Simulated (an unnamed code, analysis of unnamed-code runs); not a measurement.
**The substitutional impurity C_N in AlN (P6_3mc) at charge 0**

Wanted: the geometry of C_N at charge 0 in AlN (P6_3mc), and the states that it brings. We take a cell of 128 host atoms with 1 N taken out and 1 C put in.

Program: the unnamed code. Level of theory: plane-wave PAW DFT, LDA; relaxation and single points of a defect supercell. Results are calculated unless marked as measured.

## (1) The structure

The cell holds 128 atoms: 64 Al, 63 N and 1 C. Cell: a = 14.568 Å, b = 14.568 Å, c = 11.658 Å, α = 125.1°, β = 125.1°, γ = 94.5°. It derives from AlN (space group P6_3mc). Nearest the centre at fractional (0.553, 0.386, 0.500): C94 at 0.00 Å, Al117 at 1.88 Å, Al8 at 1.88 Å, Al86 at 1.88 Å, Al20 at 1.89 Å, N90 at 3.05 Å, N123 at 3.05 Å, N11 at 3.05 Å.

Screening for the image-charge correction: ε∞ = (4.50, 4.50, 4.73), ε0 = (8.21, 8.21, 9.77), from a response run on this crystal (DFPT, PBEsol) at that run's own cell.

The cell's shortest repeat is 11.7 Å.

The total moment is held at 1 μB.

## (2) Geometry, LDA

Each atom starts 0.05 Å or so off its site in a random direction: a symmetric start keeps its symmetry, and would miss off-centre moves and Jahn–Teller distortions. Forces are taken at the zone centre alone. The electron count is odd, so at least one spin is unpaired; this run locks the moment at 1 μB.

Contents of q0_M1.relax_smeared/input.yaml:

```yaml
crystal:
  lattice:
    - [-4.63315671, 2.67495427, 4.94327145]
    - [4.63315671, -2.67495427, 4.94327145]
    - [1.54438557, 2.67495427, -4.94327145]
  atoms:
    - { symbol: Al, position: [0.41517044, 0.08183711, 0.0] }
    - { symbol: Al, position: [0.41517044, 0.58183711, 0.5] }
    - { symbol: Al, position: [0.91517044, 0.08183711, 0.5] }
    - { symbol: Al, position: [0.91517044, 0.58183711, 0.0] }
    - { symbol: Al, position: [0.33183711, 0.16517044, 0.5] }
    - { symbol: Al, position: [0.33183711, 0.66517044, 0.0] }
    - { symbol: Al, position: [0.83183711, 0.16517044, 0.0] }
    - { symbol: Al, position: [0.83183711, 0.66517044, 0.5] }
    - { symbol: "N", position: [0.02282956, 0.35616289, 0.0] }
    - { symbol: "N", position: [0.02282956, 0.85616289, 0.5] }
    - { symbol: "N", position: [0.52282956, 0.35616289, 0.5] }
    - { symbol: "N", position: [0.52282956, 0.85616289, 0.0] }
    - { symbol: "N", position: [0.10616289, 0.27282956, 0.5] }
    - { symbol: "N", position: [0.10616289, 0.77282956, 0.0] }
    - { symbol: "N", position: [0.60616289, 0.27282956, 0.0] }
    - { symbol: "N", position: [0.60616289, 0.77282956, 0.5] }
  supercell: [2, 2, 2]
  defects: [{ substitution: { at: 93, symbol: C } }]
basis:
  ecutwfc: 420
  xc_grid: 2
hamiltonian:
  xc: lda
kpoints:
  mp_grid: { grid: [1, 1, 1] }
magnetization:
  spin_polarized: true
  initial_magnetization: 1
  spin_locking: { lock_magnetization: hard }
scf:
  occupations: { method: fermi_dirac, width: 0.01 }
  max_iter: 100
output:
  forces: true
  charged_corrections: { epsilon: [4.5, 4.5, 4.73], static_epsilon: [8.21, 8.21, 9.77] }
relax:
  f_tol: 0.01
  max_steps: 80
  random_displacement: { amplitude: 0.05, seed: 7 }
checkpoint:
  write: "../q0_M1.relax_smeared.run"
  compress: false
  write_wavefunctions: true
  write_every: 100000
```

On the command line:

```
dft run input.yaml --threads 4 --pin off --max-ram 7536MiB --backend cpu --events-out ev --progress --plain --runs-dir out
```

Numbers of over 12 decimals in the logs are rounded to 6 here.

Log:

```text
[... repeated set-up lines and file paths are left out, and long positions are rounded to six places ...]
Engine: dft, x86_64-unknown-linux-gnu
Pseudopotentials: kind: paw
Pseudopotential: Al, paw, valence charge 3, recommended cutoff 420 eV (normal), Al.paw
Pseudopotential: N, paw, valence charge 5, recommended cutoff 420 eV (normal), N.paw
Pseudopotential: C, paw, valence charge 4, recommended cutoff 420 eV (normal), C.paw
Functional definition: SPW92
  exchange = slater_x
  correlation = pw_c
Crystal: 128 atoms, lattice volume = 1306.973 Å³
Basis set: ecut = 420 eV, 25531 PW (Γ), exchange–correlation on 200×200×160 points (8 copies of the dense FFT grid, shifted against one another)
Bands: 384, of which v1, the nominal top of the filled ones, is band 256 counted from 1 (255 counted from 0)
Symmetry: 1 space group operations
k-points: 1
Non-local potential: Al, projectors of the file, l = 0: 2, l = 1: 2, l = 2: 1
Non-local potential: N, projectors of the file, l = 0: 2, l = 1: 2, l = 2: 1
Non-local potential: C, projectors of the file, l = 0: 2, l = 1: 2, l = 2: 1
PAW form: soft (Blöchl's): semilocal exchange-correlation on the pseudo side does not see the compensation charge
PAW frozen core: Al, regenerated for the run's functional, and the local potential with it (the file was generated under x = pbe(κ = 0.804, μ = 0.219515), c = pbe(β = 0.066725))
PAW frozen core: N, regenerated for the run's functional, and the local potential with it (the file was generated under x = pbe(κ = 0.804, μ = 0.219515), c = pbe(β = 0.066725))
PAW frozen core: C, regenerated for the run's functional, and the local potential with it (the file was generated under x = pbe(κ = 0.804, μ = 0.219515), c = pbe(β = 0.066725))
PAW one-centre angular grid: Al, 110 points (default); XC on 64 Gauss nodes
PAW one-centre angular grid: N, 110 points (default); XC on 64 Gauss nodes
PAW one-centre angular grid: C, 110 points (default); XC on 64 Gauss nodes
Initial density: superposition of atomic densities (chi_scale 0.1, normalization cell, long waves kept (reshape's long-wave potential 0.22 eV rms))
Starting moments: Σ|m| = 1 μB on 128 of 128 sites
Initial wavefunctions: pseudopotential atomic-orbital guess
Functional: x = slater, c = lda
SCF iter   1: F=—  HF=-56911.097221 eV  |F-HF|=—  |Δ(HF+E_count)|=         —  Δρ=6.97e-2 (↑6.97e-2 ↓6.89e-2)  dr2=3.13e2  dr2_m=1.58e-2  M=1.000 μB ∫|m|=1.007 μB  β_m=0.30  ethr=3.10e-3  ⟨swp⟩=6.0  Hψ=3314  notcnv=0  defer=70
preconditioner: auto → Resta (q_TF=auto, 2.333 Å⁻¹)  ε∞=3.6  [insulator: Δε(μ)=0.187 eV  Ē_g=14.269 eV  σ=0.010 eV  W_gap=1.00  n_scr=288 (ndim 8)  ℏωp=23.2 eV  f_vac=0.000  D(μ)=0.02/eV (n_scr^D=0)  ε∞_Penn≈3.6]
spin=Collinear: Resta preconditioning applied to the charge; magnetization (m = ρ↑ − ρ↓) channel mixes plain (no charge-response kernel on spin).
SCF iter   2: F=—  HF=-56834.500566 eV  |F-HF|=—  |Δ(HF+E_count)|=    7.66e1  Δρ=3.34e-2 (↑3.34e-2 ↓3.29e-2)  dr2=7.41e1  dr2_m=1.92e-2  M=1.000 μB ∫|m|=1.026 μB  β_m=0.43  ethr=3.10e-3  ⟨swp⟩=3.0  Hψ=1422  notcnv=0  defer=242
SCF iter   3: F=—  HF=-56811.832671 eV  |F-HF|=—  |Δ(HF+E_count)|=    2.27e1  Δρ=1.43e-2 (↑1.34e-2 ↓1.43e-2)  dr2=5.87e0  dr2_m=9.85e-2  M=1.000 μB ∫|m|=1.089 μB  β_m=0.67  ethr=3.10e-3  ⟨swp⟩=4.0  Hψ=1075  notcnv=0  defer=242
SCF iter   4: F=—  HF=-56810.574471 eV  |F-HF|=—  |Δ(HF+E_count)|=    1.26e0  Δρ=8.61e-3 (↑4.66e-3 ↓8.61e-3)  dr2=4.14e0  dr2_m=9.13e-2  M=1.000 μB ∫|m|=1.067 μB  β_m=0.53  ethr=1.15e-3  ⟨swp⟩=2.0  Hψ=1284  notcnv=0  defer=242
SCF iter   5: F=—  HF=-56810.036544 eV  |F-HF|=—  |Δ(HF+E_count)|=   5.38e-1  Δρ=1.55e-3 (↑1.06e-3 ↓1.55e-3)  dr2=5.40e-2  dr2_m=4.86e-3  M=1.000 μB ∫|m|=1.058 μB  β_m=0.58  ethr=8.11e-4  ⟨swp⟩=2.0  Hψ=1284  notcnv=0  defer=242
SCF iter   6: F=—  HF=-56810.036886 eV  |F-HF|=—  |Δ(HF+E_count)|=   3.42e-4  Δρ=1.03e-3 (↑4.99e-4 ↓1.03e-3)  dr2=1.81e-2  dr2_m=2.53e-3  M=1.000 μB ∫|m|=1.051 μB  β_m=0.61  ethr=1.06e-5  ⟨swp⟩=2.5  Hψ=945  notcnv=0  defer=242
SCF iter   7: F=—  HF=-56810.037811 eV  |F-HF|=—  |Δ(HF+E_count)|=   9.25e-4  Δρ=9.12e-4 (↑2.46e-4 ↓9.12e-4)  dr2=1.23e-2  dr2_m=2.24e-3  M=1.000 μB ∫|m|=1.054 μB  β_m=0.53  ethr=3.53e-6  ⟨swp⟩=2.0  Hψ=915  notcnv=0  defer=242
SCF iter   8: F=—  HF=-56810.037408 eV  |F-HF|=—  |Δ(HF+E_count)|=   4.03e-4  Δρ=3.97e-4 (↑1.28e-4 ↓3.97e-4)  dr2=2.45e-3  dr2_m=4.18e-4  M=1.000 μB ∫|m|=1.052 μB  β_m=0.60  ethr=2.40e-6  ⟨swp⟩=2.0  Hψ=728  notcnv=0  defer=242
SCF iter   9: F=—  HF=-56810.038257 eV  |F-HF|=—  |Δ(HF+E_count)|=   8.50e-4  Δρ=1.50e-4 (↑4.37e-5 ↓1.50e-4)  dr2=3.49e-4  dr2_m=6.09e-5  M=1.000 μB ∫|m|=1.052 μB  β_m=0.65  ethr=4.79e-7  ⟨swp⟩=2.0  Hψ=1033  notcnv=0  defer=242
SCF iter  10: F=—  HF=-56810.038255 eV  |F-HF|=—  |Δ(HF+E_count)|=   2.93e-6  Δρ=5.01e-5 (↑1.36e-5 ↓5.01e-5)  dr2=4.43e-5  dr2_m=6.46e-6  M=1.000 μB ∫|m|=1.052 μB  β_m=0.58  ethr=6.82e-8  ⟨swp⟩=2.0  Hψ=721  notcnv=0  defer=242
SCF iter  11: F=—  HF=-56810.038252 eV  |F-HF|=—  |Δ(HF+E_count)|=   3.05e-6  Δρ=1.52e-5 (↑5.11e-6 ↓1.52e-5)  dr2=4.96e-6  dr2_m=5.13e-7  M=1.000 μB ∫|m|=1.051 μB  β_m=0.56  ethr=8.67e-9  ⟨swp⟩=2.0  Hψ=800  notcnv=0  defer=242
SCF iter  12: F=—  HF=-56810.038251 eV  |F-HF|=—  |Δ(HF+E_count)|=   5.93e-7  Δρ=3.05e-6 (↑2.22e-6 ↓3.05e-6)  dr2=3.86e-7  dr2_m=1.45e-8  M=1.000 μB ∫|m|=1.051 μB  β_m=0.56  ethr=4.89e-10  ⟨swp⟩=3.0  Hψ=1593  notcnv=0
SCF iter  13: F=-56810.038251 eV  HF=-56810.038251 eV  |F-HF|=1.87e-8  |Δ(HF+E_count)|=   7.93e-8  Δρ=1.27e-6 (↑8.48e-7 ↓1.27e-6)  dr2=3.92e-8  dr2_m=2.81e-9  M=1.000 μB ∫|m|=1.051 μB  ethr=7.55e-11  ⟨swp⟩=2.0  Hψ=1287  notcnv=0
SCF 1 converged in 13 iterations: F = -56810.038251 eV  dr2 = 3.92e-8
  greatest PAW one-centre occupation: 0.786 electrons in one spin orbital (limit 2), on the N atom at site 88 (counted from 0), in its partial waves of l = 0
relax step   1: F+E_penalty+E_count = -56810.03825081 eV  Δ(F+E_penalty+E_count) = +0.000e0 eV  max|allowed force component| = 1.980e0 eV/Å  Δτ_max = 0.0000 Å  (13 SCF iters, dr2 threshold 2.50e-6 eV, accepted)
[... the SCF cycles and remarks between the steps are left out from here to the last step ...]
relax step   2: F+E_penalty+E_count = -56812.52479193 eV  Δ(F+E_penalty+E_count) = -2.487e0 eV  max|allowed force component| = 1.107e0 eV/Å  Δτ_max = 0.0546 Å  (7 SCF iters, dr2 threshold 1.00e-4 eV, accepted)
relax step   3: F+E_penalty+E_count = -56813.41265962 eV  Δ(F+E_penalty+E_count) = -8.879e-1 eV  max|allowed force component| = 1.872e0 eV/Å  Δτ_max = 0.2000 Å  (7 SCF iters, dr2 threshold 7.66e-5 eV, accepted)
relax step   4: F+E_penalty+E_count = -56813.64740371 eV  Δ(F+E_penalty+E_count) = -2.347e-1 eV  max|allowed force component| = 4.205e-1 eV/Å  Δτ_max = 0.2000 Å  (8 SCF iters, dr2 threshold 1.00e-4 eV, accepted)
relax step   5: F+E_penalty+E_count = -56813.42210082 eV  Δ(F+E_penalty+E_count) = +2.253e-1 eV  max|allowed force component| = 9.360e-1 eV/Å  Δτ_max = 0.1204 Å  (7 SCF iters, dr2 threshold 1.11e-5 eV, rejected (line search))
relax step   6: F+E_penalty+E_count = -56813.66204794 eV  Δ(F+E_penalty+E_count) = -1.464e-2 eV  max|allowed force component| = 6.563e-2 eV/Å  Δτ_max = 0.0238 Å  (10 SCF iters, accepted)
relax step   7: F+E_penalty+E_count = -56813.66251625 eV  Δ(F+E_penalty+E_count) = -4.683e-4 eV  max|allowed force component| = 1.103e-2 eV/Å  Δτ_max = 0.0045 Å  (6 SCF iters, dr2 threshold 2.69e-7 eV, accepted)
SCF iter   1: F=—  HF=-56813.661653 eV  |F-HF|=—  |Δ(HF+E_count)|=         —  Δρ=7.61e-5 (↑2.33e-5 ↓7.61e-5)  dr2=8.63e-5  dr2_m=1.58e-5  M=1.000 μB ∫|m|=1.076 μB  β_m=0.30  ethr=1.45e-7  ⟨swp⟩=4.0  Hψ=1730  notcnv=0  defer=242
SCF iter   2: F=—  HF=-56813.662559 eV  |F-HF|=—  |Δ(HF+E_count)|=   9.06e-4  Δρ=4.71e-5 (↑1.60e-5 ↓4.71e-5)  dr2=3.05e-5  dr2_m=6.53e-6  M=1.000 μB ∫|m|=1.076 μB  β_m=0.52  ethr=1.69e-8  ⟨swp⟩=2.0  Hψ=1079  notcnv=0  defer=242
SCF iter   3: F=—  HF=-56813.662555 eV  |F-HF|=—  |Δ(HF+E_count)|=   4.27e-6  Δρ=1.35e-5 (↑4.65e-6 ↓1.35e-5)  dr2=2.63e-6  dr2_m=5.85e-7  M=1.000 μB ∫|m|=1.076 μB  β_m=0.56  ethr=5.97e-9  ⟨swp⟩=2.0  Hψ=911  notcnv=0  defer=242
SCF iter   4: F=—  HF=-56813.662555 eV  |F-HF|=—  |Δ(HF+E_count)|=   2.58e-7  Δρ=1.93e-6 (↑1.71e-6 ↓1.93e-6)  dr2=1.12e-7  dr2_m=1.13e-8  M=1.000 μB ∫|m|=1.076 μB  β_m=0.71  ethr=5.14e-10  ⟨swp⟩=2.0  Hψ=962  notcnv=0  defer=242
SCF iter   5: F=-56813.662555 eV  HF=-56813.662555 eV  |F-HF|=1.11e-8  |Δ(HF+E_count)|=   1.44e-8  Δρ=5.53e-7 (↑5.08e-7 ↓5.53e-7)  dr2=1.49e-8  dr2_m=1.97e-10  M=1.000 μB ∫|m|=1.076 μB  ethr=1.96e-11  ⟨swp⟩=3.0  Hψ=1672  notcnv=0
SCF 8 converged in 5 iterations: F = -56813.662555 eV  dr2 = 1.49e-8
relax step   8: F+E_penalty+E_count = -56813.66255469 eV  Δ(F+E_penalty+E_count) = -3.844e-5 eV  max|allowed force component| = 8.641e-3 eV/Å  Δτ_max = 0.0013 Å  (5 SCF iters, accepted)
NSCF: frozen V_eff on 1 k-points
the band table was solved once a step of the walk had ended and its energy, with any forces and stress, was formed, with the checks that follow a solve (3638 applications of the Hamiltonian). They found nothing against the state; [...]
SCF converged after 5 iterations
Magnetization: 1.0000 μB (256.0000 up, 255.0000 down)
Absolute magnetization: 1.0795 μB (∫|ρ↑−ρ↓|, with the PAW one-centre terms)
Spin contamination: 0.0017 ħ² per cell (⟨S²⟩ above its minimum at these occupations)
Per-site moments (μB) at R_I (Å): [(-9.082360234940658e-5, 0.773113), (-8.180597504013792e-6, 0.772893), (-5.417246202801976e-5, 0.772493), [... 125 left out ...]
Free energy (F): -56813.662555 eV
Harris-Foulkes:  -56813.662555 eV  (|F-HF|=1.11e-8)
Internal energy: -56813.662554 eV  (E = F + TS)
E sigma→0 (E₀):  -56813.662554 eV
Entropy (-TS):   -0.000001 eV (-0.000 meV/atom)
Fermi energy:    7.652839 (↑ 9.451801, ↓ 7.652839) eV
--- Per-component energies (eV) ---
  E_band       = 953.935907
  E_kinetic    = 10191.261670
  E_local      = -14154.903129  (includes V_loc(G=0)·N_el)
  E_nonlocal   = 3670.295293
  E_hartree    = 4854.846252
  E_xc         = -6442.178861
  E_vxc        = -6888.707758  (∫ρ·V_xc dr)
  E_paw        = -35949.385319  (= ΣΔE_a)
  E_vpaw       = -1573.709294  (= ΣTr[D̂ρ^β])
  E_aug_tail   = 0.005750  (compensation charges beyond the density's cutoff)
  E_ewald      = -18992.275674
  E_core_change = 8.671465  (= ΣΔE_core)
  E_smearing   = -0.000001  (= −TS)
  E_closure    = -0.000000  (closes the sum)
  Σ components = -56813.662555   (vs F -56813.662555, Δ=0.00e0)
--- Forces (eV/Å), atoms counted from 1 ---
  atom   1  Al     0.00030795     0.00012441    -0.00055381
  atom   2  Al    -0.00057697     0.00117933    -0.00012765
  [... 5 atoms left out ...]
  atom   8  Al     0.00147494     0.00026714     0.00440237
  [... 2 atoms left out ...]
  atom  11  N      0.00129705    -0.00123215    -0.00064534
  [... 8 atoms left out ...]
  atom  20  Al    -0.00495807     0.00079844     0.00116881
  [... 53 atoms left out ...]
  atom  74  N     -0.00048543    -0.00173209     0.00018650
  [... 11 atoms left out ...]
  atom  86  Al    -0.00210412     0.00361702     0.00076123
  [... 3 atoms left out ...]
  atom  90  N      0.00127482     0.00010527     0.00114246
  [... 1 atom left out ...]
  atom  92  N      0.00020137    -0.00004726    -0.00151184
  [... 1 atom left out ...]
  atom  94  C      0.00375379    -0.00192006    -0.00864135
  [... 22 atoms left out ...]
  atom 117  Al    -0.00158137    -0.00020047     0.00719644
  [... 5 atoms left out ...]
  atom 123  N      0.00288321     0.00184165     0.00046541
  [... 5 atoms left out ...]
  max |Σ_I F_I| component: 2.68e-6 eV/Å
--- Band table (eV) ---
  k-point 0 ↑: bands = ["-8.0586", "-7.2860", "-7.2747", "-7.1488", [... 376 left out ...] "17.4398", "17.4814", "17.7989", "17.9444"]
  k-point 0 ↓: bands = ["-8.0522", "-7.2800", "-7.2690", "-7.1373", [... 376 left out ...] "17.4543", "17.4958", "17.8161", "17.9538"]
--- Relaxed structure (8 steps of the walk, 7 accepted, 0 SCFs on fresh bases) ---
  F+E_penalty+E_count = -56813.66255469 eV   max|allowed force component| = 8.641e-3 eV/Å
  atoms:
    - { symbol: Al, position: [0.206049, 0.039531, -0.002665] }
    - { symbol: Al, position: [0.206693, 0.291017, 0.249074] }
    [... 5 atoms left out ...]
    - { symbol: Al, position: [0.408711, 0.329431, 0.241936] }
    [... 2 atoms left out ...]
    - { symbol: N, position: [0.259421, 0.176799, 0.247207] }
    [... 8 atoms left out ...]
    - { symbol: Al, position: [0.454300, 0.286053, 0.495003] }
    [... 53 atoms left out ...]
    - { symbol: N, position: [0.510334, 0.427780, 0.248623] }
    [... 11 atoms left out ...]
    - { symbol: Al, position: [0.669092, 0.329738, 0.502362] }
    [... 3 atoms left out ...]
    - { symbol: N, position: [0.511716, 0.427791, 0.748354] }
    [... 1 atom left out ...]
    - { symbol: N, position: [0.762152, 0.427944, 0.500620] }
    [... 1 atom left out ...]
    - { symbol: C, position: [0.557782, 0.391919, 0.502535] }
    [... 22 atoms left out ...]
    - { symbol: Al, position: [0.670424, 0.590063, 0.759134] }
    [... 5 atoms left out ...]
    - { symbol: N, position: [0.764594, 0.682943, 0.754450] }
    [... 5 atoms left out ...]
```

Wall time 2.1 min (4 threads of Intel Xeon Platinum 8488C (Sapphire Rapids), shared host); peak memory 3.1 GiB.

Relaxation path:

| step | energy less that of the first step (eV) | largest force component (eV/Å) |
| --- | --- | --- |
| 1 | 0.0000 | 1.9798 |
| 2 | -2.4865 | 1.1073 |
| 3 | -3.3744 | 1.8718 |
| 4 | -3.6092 | 0.4205 |
| 5 | -3.3838 | 0.9360 |
| 6 | -3.6238 | 0.0656 |
| 7 | -3.6243 | 0.0110 |
| 8 | -3.6243 | 0.0086 |

Relaxation step 5 was tried and not accepted.

The atoms that moved most (Å, from the sites as typed, ahead of the random displacement):

| atom | dx | dy | dz | length |
| --- | --- | --- | --- | --- |
| C94 | 0.014 | 0.009 | 0.075 | 0.077 |
| Al86 | -0.050 | 0.045 | -0.021 | 0.070 |
| Al8 | 0.011 | -0.065 | -0.023 | 0.070 |
| Al117 | 0.055 | 0.033 | 0.028 | 0.069 |
| Al20 | -0.031 | -0.018 | -0.032 | 0.048 |
| N123 | 0.028 | 0.015 | 0.035 | 0.047 |
| N96 | -0.022 | 0.040 | -0.007 | 0.046 |
| N16 | 0.022 | -0.037 | -0.005 | 0.043 |

The largest force component ends at 0.0086 eV/Å, within the tolerance of 0.01 eV/Å. The energy fell by 3.62 eV, counted from the randomly displaced start.

Neighbours of C94 at the end:

| atom | distance (Å) |
| --- | --- |
| Al117 | 1.907 |
| Al86 | 1.919 |
| Al8 | 1.920 |
| Al20 | 1.996 |
| Al113 | 2.942 |
| N92 | 2.997 |
| N74 | 2.999 |
| N123 | 3.024 |
| N90 | 3.079 |

[end of part 1 of 2]

[Logs are printed without paths, hosts, clocks, repeated set-up lines and the standing remarks that a program may print on its own settings, such as how far it seeks lower states.]

[Hosts, paths, dates, database ids (printed as entryN), source tags and the programs' standing remarks are cut or masked in the printed files.]

[A defect's name tells the site on which it was built; relaxed atoms can leave that site.]

[For some hosts the program warned that the k-mesh of the response run may be too coarse for force constants and the static dielectric constant; such warnings are not shown here.]
